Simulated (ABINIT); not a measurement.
Planning a run of ABINIT 10.8.3 on Mg2Ge (Fm-3m). The input:

```
acell 3*1.0 Angstrom
rprim 
  -0.000000000000 3.189000000000 3.189000000000
  3.189000000000 -0.000000000000 3.189000000000
  3.189000000000 3.189000000000 -0.000000000000
ntypat 2
znucl 12 32
natom 3
typat 1 1 2
xred 
  0.250000000000 0.250000000000 0.250000000000
  0.750000000000 0.750000000000 0.750000000000
  0.000000000000 0.000000000000 0.000000000000
pp_dirpath "pseudos"
pseudos "Mg.upf, Ge.upf"
ecut 56
ngkpt 4 4 4
nshiftk 1
shiftk 0 0 0
kptopt 1
chksymbreak 0
istwfk *1
occopt 1
irdwfk 1
optdriver 4
nband 142
gwcalctyp 10
ecutsigx 56
symsigma 1
nkptgw 8
kptgw 
  0.0000000000 0.0000000000 0.0000000000
  0.2500000000 0.0000000000 0.0000000000
  0.5000000000 0.0000000000 0.0000000000
  0.2500000000 0.2500000000 0.0000000000
  0.5000000000 0.2500000000 0.0000000000
  -0.2500000000 0.2500000000 0.0000000000
  0.5000000000 0.5000000000 0.0000000000
  -0.2500000000 0.5000000000 0.2500000000
bdgw 
  18 25
  18 25
  18 25
  18 25
  18 25
  18 25
  18 25
  18 25
ecuteps 4.8
irdscr 1
ppmodel 1
irdqps 1
indata_prefix "in"
outdata_prefix "out"
tmpdata_prefix "tmp"
```

The database entry behind the starting cell differs from later determinations by our own check (0.1 to 0.3 % short, probably kX units), so it need not match the best structure at ambient conditions.

```sh
OMP_NUM_THREADS=1 mpirun -n 4 abinit run.abi > log
```

Q: Estimate wall time and host memory on 4 MPI ranks of Intel Xeon 6975P-C (Granite Rapids), shared host.

It took 2.2 min; on shared hardware allow 66 s to 4.4 min. Peak host memory was 2.6 GiB.

[Paths, hosts, dates, memory and timing lines, banners, echoed tables and standing remarks are left out of the program output.]

[Logs are printed without paths, hosts, clocks, repeated set-up lines and the standing remarks that a program may print on its own settings, such as how far it seeks lower states.]

[Runs of the session that timed out or met a known fault of the program may be left out.]

[Hosts, paths, dates, database ids (printed as entryN), source tags and the programs' standing remarks are cut or masked in the printed files.]

[G0W0 gaps are taken among the corrected bands and points alone; a level outside them can change the order at an edge.]

[Where the unnamed code stands beside ABINIT at settings called matched, ABINIT's density can come from a denser mesh and the files from another edition; pairs whose starting gaps differed by over 0.03 eV were left out, so agreement reads better than it is.]
